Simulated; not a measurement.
**The (110) face of TiS (16-atom slab): surface electronic structure**

Wanted: the bands by layer, the work function or ionisation potential, and valence spectra of the (110) face of TiS (16-atom slab).

Calculated with an electronic-structure code; DFT, PBEsol, plane-wave PAW, default files, scalar-relativistic.

## 1. The starting structure

The structure is hexagonal, space group P-6m2 (No. 187). Conventional cell: a = 3.267 Å, b = 3.267 Å, c = 3.217 Å, α = 90.00°, β = 90.00°, γ = 120.00°. Ti has 6 S at 2.48 Å nearest. Nearest to S lie 6 Ti at 2.48 Å. Farther neighbours and most contacts between anions are not listed.

## 2. The crystal that the slab is cut from

The crystal itself, as given and without relaxation, is the reference for what the surface changes.

Input file input.yaml:

```yaml
crystal:
  lattice:
    - [3.2671707815, 0.0, 0.0]
    - [-1.6335853908, 2.8294528953, 0.0]
    - [0.0, 0.0, 3.21706211]
  atoms:
    - { symbol: Ti, position: [0.6666666667, 0.3333333333, 0.0] }
    - { symbol: S, position: [0.0, 0.0, 0.5] }
kpoints:
  mp_grid: { grid: [12, 12, 8] }
scf:
  occupations: { method: fermi_dirac, width: 0.05 }
  n_extra_bands: 4
hamiltonian:
  xc: pbesol
  pseudopotentials: { kind: paw }
output:
  forces: true
  stress: true
```

Launch:

```sh
dft run input.yaml --threads 4 --pin off --max-ram 14336MiB --backend cpu --events-out ev --progress --plain --runs-dir out
```

Numbers of over 12 decimals in the logs are rounded to 6 here.

The program printed:

```text
scf.n_extra_bands = 4 over 9 filled bands (N_el = 18.0): the run solves 13 bands
Engine: dft, aarch64-unknown-linux-gnu
Pseudopotentials: kind: paw
Pseudopotential: Ti, paw, valence charge 12, recommended cutoff 420 eV (normal), Ti.paw
Pseudopotential: S, paw, valence charge 6, recommended cutoff 420 eV (normal), S.paw
Functional definition: PBEsol
  exchange = pbesol_x
  correlation = pbesol_c
Crystal: 2 atoms, lattice volume = 29.740 Å³
Basis set: ecut = 420 eV, 611 PW (Γ), exchange–correlation on 48×48×48 points (8 copies of the dense FFT grid, shifted against one another)
Bands: 13, of which v1, the nominal top of the filled ones, is band 9 counted from 1 (8 counted from 0)
Symmetry: 12 space group operations
Space group: P-6m2 (ITA 187), of the structure as read, at distance tolerance 3.1e-5 Å
k-points: 95 of 1152 (time reversal used)
Non-local potential: Ti, projectors of the file, l = 0: 3, l = 1: 2, l = 2: 3, l = 3: 1
Non-local potential: S, projectors of the file, l = 0: 2, l = 1: 2, l = 2: 2
PAW form: soft (Blöchl's): semilocal exchange-correlation on the pseudo side does not see the compensation charge
PAW frozen core: Ti, regenerated for the run's functional, and the local potential with it (the file was generated under x = pbe(κ = 0.804, μ = 0.219515), c = pbe(β = 0.066725))
PAW frozen core: S, regenerated for the run's functional, and the local potential with it (the file was generated under x = pbe(κ = 0.804, μ = 0.219515), c = pbe(β = 0.066725))
PAW one-centre angular grid: Ti, 590 points (default); XC on 64 Gauss nodes
PAW one-centre angular grid: S, 110 points (default); XC on 64 Gauss nodes
Initial density: superposition of atomic densities (neutral atoms: chi_scale 0, normalization atom), corrected by the library's trained network
Initial wavefunctions: pseudopotential atomic-orbital guess
Functional: x = pbesol(κ = 0.804, μ = 0.123457), c = pbesol(β = 0.046)
SCF iter   1: F=—  HF=-3362.070183 eV  |F-HF|=—  |Δ(HF+E_count)|=         —  Δρ=9.51e-3  dr2=2.37e-2  ethr=1.77e-3  ⟨swp⟩=5.0  Hψ=6679  notcnv=0
preconditioner: auto → none  [metal: Δε(μ)=0.033 eV  Ē_g=8.089 eV  σ=0.050 eV  W_gap=0.16  n_scr=8 (ndim 8)  ℏωp=21.5 eV  f_vac=0.000  D(μ)=0.34/eV (n_scr^D=0)  sad-step TF]
SCF iter   2: F=—  HF=-3362.063949 eV  |F-HF|=—  |Δ(HF+E_count)|=   6.23e-3  Δρ=4.73e-3  dr2=6.30e-3  ethr=1.32e-4  ⟨swp⟩=2.0  Hψ=2366  notcnv=0
SCF iter   3: F=—  HF=-3362.062353 eV  |F-HF|=—  |Δ(HF+E_count)|=   1.60e-3  Δρ=5.00e-4  dr2=3.87e-5  ethr=3.50e-5  ⟨swp⟩=2.4  Hψ=2250  notcnv=0
SCF iter   4: F=—  HF=-3362.062349 eV  |F-HF|=—  |Δ(HF+E_count)|=   4.22e-6  Δρ=8.34e-5  dr2=2.41e-6  ethr=2.15e-7  ⟨swp⟩=2.3  Hψ=2024  notcnv=0
iter 5 did not close the SCF: its close was put off for the readings that it lacked (scf_convergence_deferred on its scf_iter line)
SCF iter   5: F=-3362.062349 eV  HF=-3362.062349 eV  |F-HF|=1.46e-8  |Δ(HF+E_count)|=   2.11e-7  Δρ=1.49e-5  dr2=5.44e-8  ethr=1.34e-8  ⟨swp⟩=2.0  Hψ=1669  notcnv=0
SCF iter   6: F=-3362.062349 eV  HF=-3362.062349 eV  |F-HF|=6.08e-10  |Δ(HF+E_count)|=   1.11e-8  Δρ=2.23e-6  dr2=8.21e-10  ethr=3.02e-10  ⟨swp⟩=2.3  Hψ=4017  notcnv=0
SCF 1 converged in 6 iterations: F = -3362.062349 eV  dr2 = 8.21e-10
  greatest PAW one-centre occupation: 0.999 electrons in one spin orbital (limit 2), on the Ti atom at site 0 (counted from 0), in its partial waves of l = 0
SCF converged after 6 iterations
Free energy (F): -3362.062349 eV
Harris-Foulkes:  -3362.062349 eV  (|F-HF|=6.08e-10)
Internal energy: -3362.059311 eV  (E = F + TS)
E sigma→0 (E₀):  -3362.060830 eV
Entropy (-TS):   -0.003038 eV (-1.519 meV/atom)
Fermi energy:    13.485842 eV
--- Per-component energies (eV) ---
  E_band       = -131.345564
  E_kinetic    = 382.926833
  E_local      = -929.114798  (includes V_loc(G=0)·N_el)
  E_nonlocal   = 37.345626
  E_hartree    = 382.527517
  E_xc         = -195.161714
  E_vxc        = -212.060434  (∫ρ·V_xc dr)
  E_paw        = -1606.761002  (= ΣΔE_a)
  E_vpaw       = -175.498000  (= ΣTr[D̂ρ^β])
  E_aug_tail   = 0.000112  (compensation charges beyond the density's cutoff)
  E_ewald      = -1434.023219
  E_core_change = 0.201334  (= ΣΔE_core)
  E_smearing   = -0.003038  (= −TS)
  E_closure    = -0.000000  (closes the sum)
  Σ components = -3362.062349   (vs F -3362.062349, Δ=0.00e0)
--- Forces (eV/Å), atoms counted from 1 ---
  atom   1  Ti    -0.00000000     0.00000000    -0.00000000
  atom   2  S     -0.00000000     0.00000000    -0.00000000
  max |Σ_I F_I| component: 5.55e-17 eV/Å
--- Stress (GPa, compression-positive) ---
       -5.337219       0.000000      -0.000000
        0.000000      -5.337219       0.000000
       -0.000000       0.000000      -5.989869
  P = ⅓ Tr σ = -5.5548 GPa (-55.548 kbar)
```

The job ended after 1.1 s (4 threads of Arm Neoverse V1, shared host; peak memory 0.35 GiB; 3.6 s of CPU time).

The column dr2 measures how far the density is from self-consistency, as an energy; F and HF (Harris–Foulkes) agree once it is small.

This step gave:

| Item | Value |
| --- | --- |
| free energy | -3362.0623 eV |
| energy at zero smearing | -3362.0608 eV |
| smearing term TS | 0.003038 eV |
| Fermi energy | 13.49 eV |
| symmetry operations | 12 |
| pressure | -5.555 GPa |

At this lattice the functional leaves a pressure of -5.6 GPa, which narrows the bands against the functional's own equilibrium.

The run ends at a pressure of -5.55 GPa.

## 3. Relaxing the atoms

System of this step: TiS. The cell holds 16 atoms: 8 Ti and 8 S. Cell: a = 3.217 Å, b = 5.659 Å, c = 25.435 Å, α = 90.0°, β = 90.0°, γ = 90.0°. It derives from TiS. How the cell was made: stoichiometric; both faces alike. Regions: L1, 2 atoms (1 S and 1 Ti); L2, 2 atoms (1 S and 1 Ti); L3, 2 atoms (1 S and 1 Ti); mid, 4 atoms (2 Ti and 2 S); rest, 6 atoms (3 Ti and 3 S). Vacuum lies along c.

The cut or typed positions aren't at rest, and spectra shift with geometry, so the relaxation comes first. 4 atoms are held to stand for the bulk.

Input file input.yaml:

```yaml
crystal:
  lattice:
    - [3.21706211, 0.0, 0.0]
    - [0.0, 5.6589057906, 0.0]
    - [0.0, 0.0, 25.4350977353]
  atoms:
    - { symbol: Ti, position: [0.0, 0.333333333, 0.724789735] }
    - { symbol: S, position: [0.5, 0.0, 0.724789735] }
    - { symbol: Ti, position: [0.0, 0.833333333, 0.660564096] }
    - { symbol: S, position: [0.5, 0.5, 0.660564096] }
    - { symbol: Ti, position: [0.0, 0.333333333, 0.596338458] }
    - { symbol: S, position: [0.5, 0.0, 0.596338458] }
    - { symbol: Ti, position: [0.0, 0.833333333, 0.532112819] }
    - { symbol: S, position: [0.5, 0.5, 0.532112819] }
    - { symbol: Ti, position: [0.0, 0.333333333, 0.467887181] }
    - { symbol: S, position: [0.5, 0.0, 0.467887181] }
    - { symbol: Ti, position: [0.0, 0.833333333, 0.403661542] }
    - { symbol: S, position: [0.5, 0.5, 0.403661542] }
    - { symbol: Ti, position: [0.0, 0.333333333, 0.339435904] }
    - { symbol: S, position: [0.5, 0.0, 0.339435904] }
    - { symbol: Ti, position: [0.0, 0.833333333, 0.275210265] }
    - { symbol: S, position: [0.5, 0.5, 0.275210265] }
kpoints:
  mp_grid: { grid: [10, 6, 1] }
scf:
  occupations: { method: fermi_dirac, width: 0.05 }
  n_extra_bands: 13
hamiltonian:
  xc: pbesol
  pseudopotentials: { kind: paw }
output:
  forces: true
  write_potential: true
  volumetric_format: []
relax:
  f_tol: 0.03
  max_steps: 45
  constraints: [{ sites: [6, 7, 8, 9] }]
```

The program printed:

```text
[...]
Crystal: 16 atoms, lattice volume = 463.047 Å³
Basis set: ecut = 420 eV, 9085 PW (Γ), exchange–correlation on 48×80×360 points (8 copies of the dense FFT grid, shifted against one another)
Bands: 85, of which v1, the nominal top of the filled ones, is band 72 counted from 1 (71 counted from 0)
Symmetry: 4 space group operations
[...]
k-points: 24 of 60 (time reversal used)
[...]
SCF iter   1: F=—  HF=-26891.488800 eV  |F-HF|=—  |Δ(HF+E_count)|=         —  Δρ=6.82e-3  dr2=2.74e-1  ethr=1.77e-3  ⟨swp⟩=8.5  Hψ=9685  notcnv=0
[...]
SCF iter   7: F=-26891.450054 eV  HF=-26891.450053 eV  |F-HF|=9.65e-7  |Δ(HF+E_count)|=   3.43e-5  Δρ=2.83e-5  dr2=6.60e-6  ethr=1.56e-8  ⟨swp⟩=14.3  Hψ=21076  notcnv=0
SCF 1 converged in 7 iterations: F = -26891.450054 eV  dr2 = 6.60e-6
[...]
relax step   1: F+E_penalty+E_count = -26891.45005431 eV  Δ(F+E_penalty+E_count) = +0.000e0 eV  max|allowed force component| = 1.554e0 eV/Å  Δτ_max = 0.0000 Å  (7 SCF iters, dr2 threshold 2.25e-5 eV, accepted)
[...]
iter 1 solved again at ethr=7.81e-4 eV; its pass at ethr=3.10e-3 eV (dr2=1.12e0 eV) is discarded
[...]
SCF iter   8: F=-26891.974453 eV  HF=-26891.974452 eV  |F-HF|=1.27e-6  |Δ(HF+E_count)|=   4.18e-5  Δρ=2.60e-5  dr2=5.42e-6  ethr=1.01e-8  ⟨swp⟩=14.5  Hψ=21235  notcnv=0
SCF 2 converged in 8 iterations: F = -26891.974453 eV  dr2 = 5.42e-6
relax step   2: F+E_penalty+E_count = -26891.97445338 eV  Δ(F+E_penalty+E_count) = -5.244e-1 eV  max|allowed force component| = 7.286e-1 eV/Å  Δτ_max = 0.1947 Å  (8 SCF iters, dr2 threshold 1.00e-4 eV, accepted)
[...]
SCF iter   7: F=-26892.168230 eV  HF=-26892.168226 eV  |F-HF|=4.16e-6  |Δ(HF+E_count)|=   9.33e-5  Δρ=4.19e-5  dr2=1.37e-5  ethr=2.30e-8  ⟨swp⟩=15.5  Hψ=22098  notcnv=0
SCF 3 converged in 7 iterations: F = -26892.168230 eV  dr2 = 1.37e-5
[...]
relax step   3: F+E_penalty+E_count = -26892.16823008 eV  Δ(F+E_penalty+E_count) = -1.938e-1 eV  max|allowed force component| = 2.334e-1 eV/Å  Δτ_max = 0.1948 Å  (7 SCF iters, dr2 threshold 3.32e-5 eV, accepted)
[...]
relax step   4: F+E_penalty+E_count = -26892.22113986 eV  Δ(F+E_penalty+E_count) = -5.291e-2 eV  max|allowed force component| = 1.176e-1 eV/Å  Δτ_max = 0.1292 Å  (8 SCF iters, dr2 threshold 5.59e-6 eV, accepted)
[...]
relax step   5: F+E_penalty+E_count = -26892.22781286 eV  Δ(F+E_penalty+E_count) = -6.673e-3 eV  max|allowed force component| = 7.812e-2 eV/Å  Δτ_max = 0.0604 Å  (7 SCF iters, dr2 threshold 1.42e-6 eV, accepted)
[...]
relax step   6: F+E_penalty+E_count = -26892.23049465 eV  Δ(F+E_penalty+E_count) = -2.682e-3 eV  max|allowed force component| = 5.448e-3 eV/Å  Δτ_max = 0.0202 Å  (6 SCF iters, dr2 threshold 1.55e-6 eV, accepted)
[...]
SCF iter   3: F=-26892.230495 eV  HF=-26892.230495 eV  |F-HF|=2.13e-8  |Δ(HF+E_count)|=   6.24e-9  Δρ=2.60e-6  dr2=7.18e-8  ethr=6.94e-11  ⟨swp⟩=9.8  Hψ=16525  notcnv=0
SCF 7 converged in 3 iterations: F = -26892.230495 eV  dr2 = 7.18e-8
relax step   7: F+E_penalty+E_count = -26892.23049477 eV  Δ(F+E_penalty+E_count) = -1.159e-7 eV  max|allowed force component| = 5.488e-3 eV/Å  Δτ_max = 0.0000 Å  (3 SCF iters, accepted)
NSCF: frozen V_eff on 24 k-points
the band table was solved once a step of the walk had ended and its energy, with any forces and stress, was formed, with the checks that follow a solve (10442 applications of the Hamiltonian). They found nothing against the state; the energy, forces and stress were not computed again (output.eigenvalues in the input reference)
WARN: The output density's exchange-correlation potential varies sharply where the density is thin. Do not read a vacuum level from v_tot or v_xc, or from such a field of the output density. On a cell that repeats whose density bears no net charge and no dipole along the vacuum's axis use v_es (v_loc + v_h of the components); under efield.dipole_correction with no amplitude use v_es + v_field, which holds any externa [...]
SCF converged after 3 iterations
Free energy (F): -26892.230495 eV
[...]
Internal energy: -26892.157400 eV  (E = F + TS)
E sigma→0 (E₀):  -26892.193947 eV
Entropy (-TS):   -0.073095 eV (-4.568 meV/atom)
Fermi energy:    5.206000 eV
[...]
--- Forces (eV/Å), atoms counted from 1 ---
  atom   1  Ti    -0.00000000    -0.00189714     0.00336592
  atom   2  S     -0.00000000     0.00273155     0.00216199
  atom   3  Ti     0.00000000    -0.00280975    -0.00548775
  atom   4  S     -0.00000000     0.00414666     0.00492503
  atom   5  Ti     0.00000000    -0.00314191    -0.00364226
  atom   6  S     -0.00000000    -0.00339674    -0.00264560
  atom   7  Ti    -0.00000000    -0.05503180    -0.13393335
  atom   8  S     -0.00000000     0.05940381    -0.21174858
  atom   9  Ti    -0.00000000    -0.05503180     0.13393335
  atom  10  S     -0.00000000     0.05940381     0.21174858
  atom  11  Ti     0.00000000    -0.00314191     0.00364226
  atom  12  S     -0.00000000    -0.00339674     0.00264560
  atom  13  Ti     0.00000000    -0.00280975     0.00548775
  atom  14  S     -0.00000000     0.00414666    -0.00492503
  atom  15  Ti    -0.00000000    -0.00189714    -0.00336592
  atom  16  S     -0.00000000     0.00273155    -0.00216199
  max |Σ_I F_I| component: 9.34e-6 eV/Å
--- Band table (eV; the first three rows and the last of 24) ---
  k-point 0: bands = [... 68 lower, 4.6571, 4.6634, 4.9745, 5.0446, 5.2149, 5.2599, 5.5344, 5.6736, ... 9 higher]
  k-point 1: bands = [... 68 lower, 4.3431, 4.6269, 4.9131, 5.0828, 5.3278, 5.3663, 5.3881, 5.6005, ... 9 higher]
  k-point 2: bands = [... 68 lower, 3.8806, 4.3193, 4.4973, 4.6631, 5.4620, 5.5429, 5.6015, 5.6215, ... 9 higher]
  k-point 23: bands = [... 68 lower, 4.4631, 4.4631, 4.8339, 4.8339, 5.3005, 5.3005, 6.2107, 6.2107, ... 9 higher]
--- Relaxed structure (7 steps of the walk, 7 accepted, 0 SCFs on fresh bases) ---
  F+E_penalty+E_count = -26892.23049477 eV   max|allowed force component| = 5.488e-3 eV/Å
  atoms:
    - { symbol: Ti, position: [-1.5390837224313842e-17, 0.280794, 0.706568] }
    - { symbol: S, position: [0.500000, -0.017551, 0.726244] }
    - { symbol: Ti, position: [1.0625955213789938e-18, 0.836961, 0.658176] }
    - { symbol: S, position: [0.500000, 0.503111, 0.657717] }
    - { symbol: Ti, position: [-8.531056728623147e-19, 0.330421, 0.594570] }
    - { symbol: S, position: [0.500000, -0.00139004, 0.594386] }
    - { symbol: Ti, position: [0.0, 0.833333, 0.532112819] }
    - { symbol: S, position: [0.500000, 0.5, 0.532112819] }
    - { symbol: Ti, position: [0.0, 0.333333, 0.467887] }
    - { symbol: S, position: [0.500000, 0.0, 0.467887] }
    - { symbol: Ti, position: [-8.53105672862312e-19, 0.830421, 0.405430] }
    - { symbol: S, position: [0.500000, 0.498610, 0.405614] }
    - { symbol: Ti, position: [1.0625955213789952e-18, 0.336961, 0.341824] }
    - { symbol: S, position: [0.500000, 0.00311063, 0.342283] }
    - { symbol: Ti, position: [-1.5390837224313845e-17, 0.780794, 0.293432] }
    - { symbol: S, position: [0.500000, 0.482449, 0.273756] }
```

Elapsed: 3.8 min, on 4 threads; peak memory 1.6 GiB.

Relaxation path:

| step | energy less that of the first step (eV) | largest force component (eV/Å) |
| --- | --- | --- |
| 1 | 0.0000 | 1.5537 |
| 2 | -0.5244 | 0.7286 |
| 3 | -0.7182 | 0.2334 |
| 4 | -0.7711 | 0.1176 |
| 5 | -0.7778 | 0.0781 |
| 6 | -0.7804 | 0.0054 |
| 7 | -0.7804 | 0.0055 |

The run keeps the 4 symmetry operations that it works with, so distortions that break them were not tested.

The atoms that moved most (Å):

| atom | dx | dy | dz | length |
| --- | --- | --- | --- | --- |
| Ti15 | 0.000 | -0.297 | 0.463 | 0.551 |
| Ti1 | 0.000 | -0.297 | -0.463 | 0.551 |
| S2 | 0.000 | -0.099 | 0.037 | 0.106 |
| S16 | 0.000 | -0.099 | -0.037 | 0.106 |
| S14 | 0.000 | 0.018 | 0.072 | 0.075 |
| S4 | 0.000 | 0.018 | -0.072 | 0.075 |
| Ti3 | 0.000 | 0.021 | -0.061 | 0.064 |
| Ti13 | 0.000 | 0.021 | 0.061 | 0.064 |

This step gave:

* free energy: -26892.2305 eV
* energy at zero smearing: -26892.1939 eV
* smearing term TS: 0.07310 eV
* Fermi energy: 5.206 eV
* symmetry operations: 4
* work function, upper face: 3.666 eV
* work function, lower face: 3.666 eV

Moves this large partly reflect the lattice, which isn't this functional's own: the parent crystal stands at -5.6 GPa.

(Part 1 of 3 ends here.)

[Logs are printed without paths, hosts, clocks, repeated set-up lines and the standing remarks that a program may print on its own settings, such as how far it seeks lower states.]

[Hosts, paths, dates, database ids (printed as entryN), source tags and the programs' standing remarks are cut or masked in the printed files.]

[Maps of the electrostatic potential energy from the program leave out the sawtooth potential of an applied field or a dipole correction, so their vacuum need not be flat; work functions include it.]
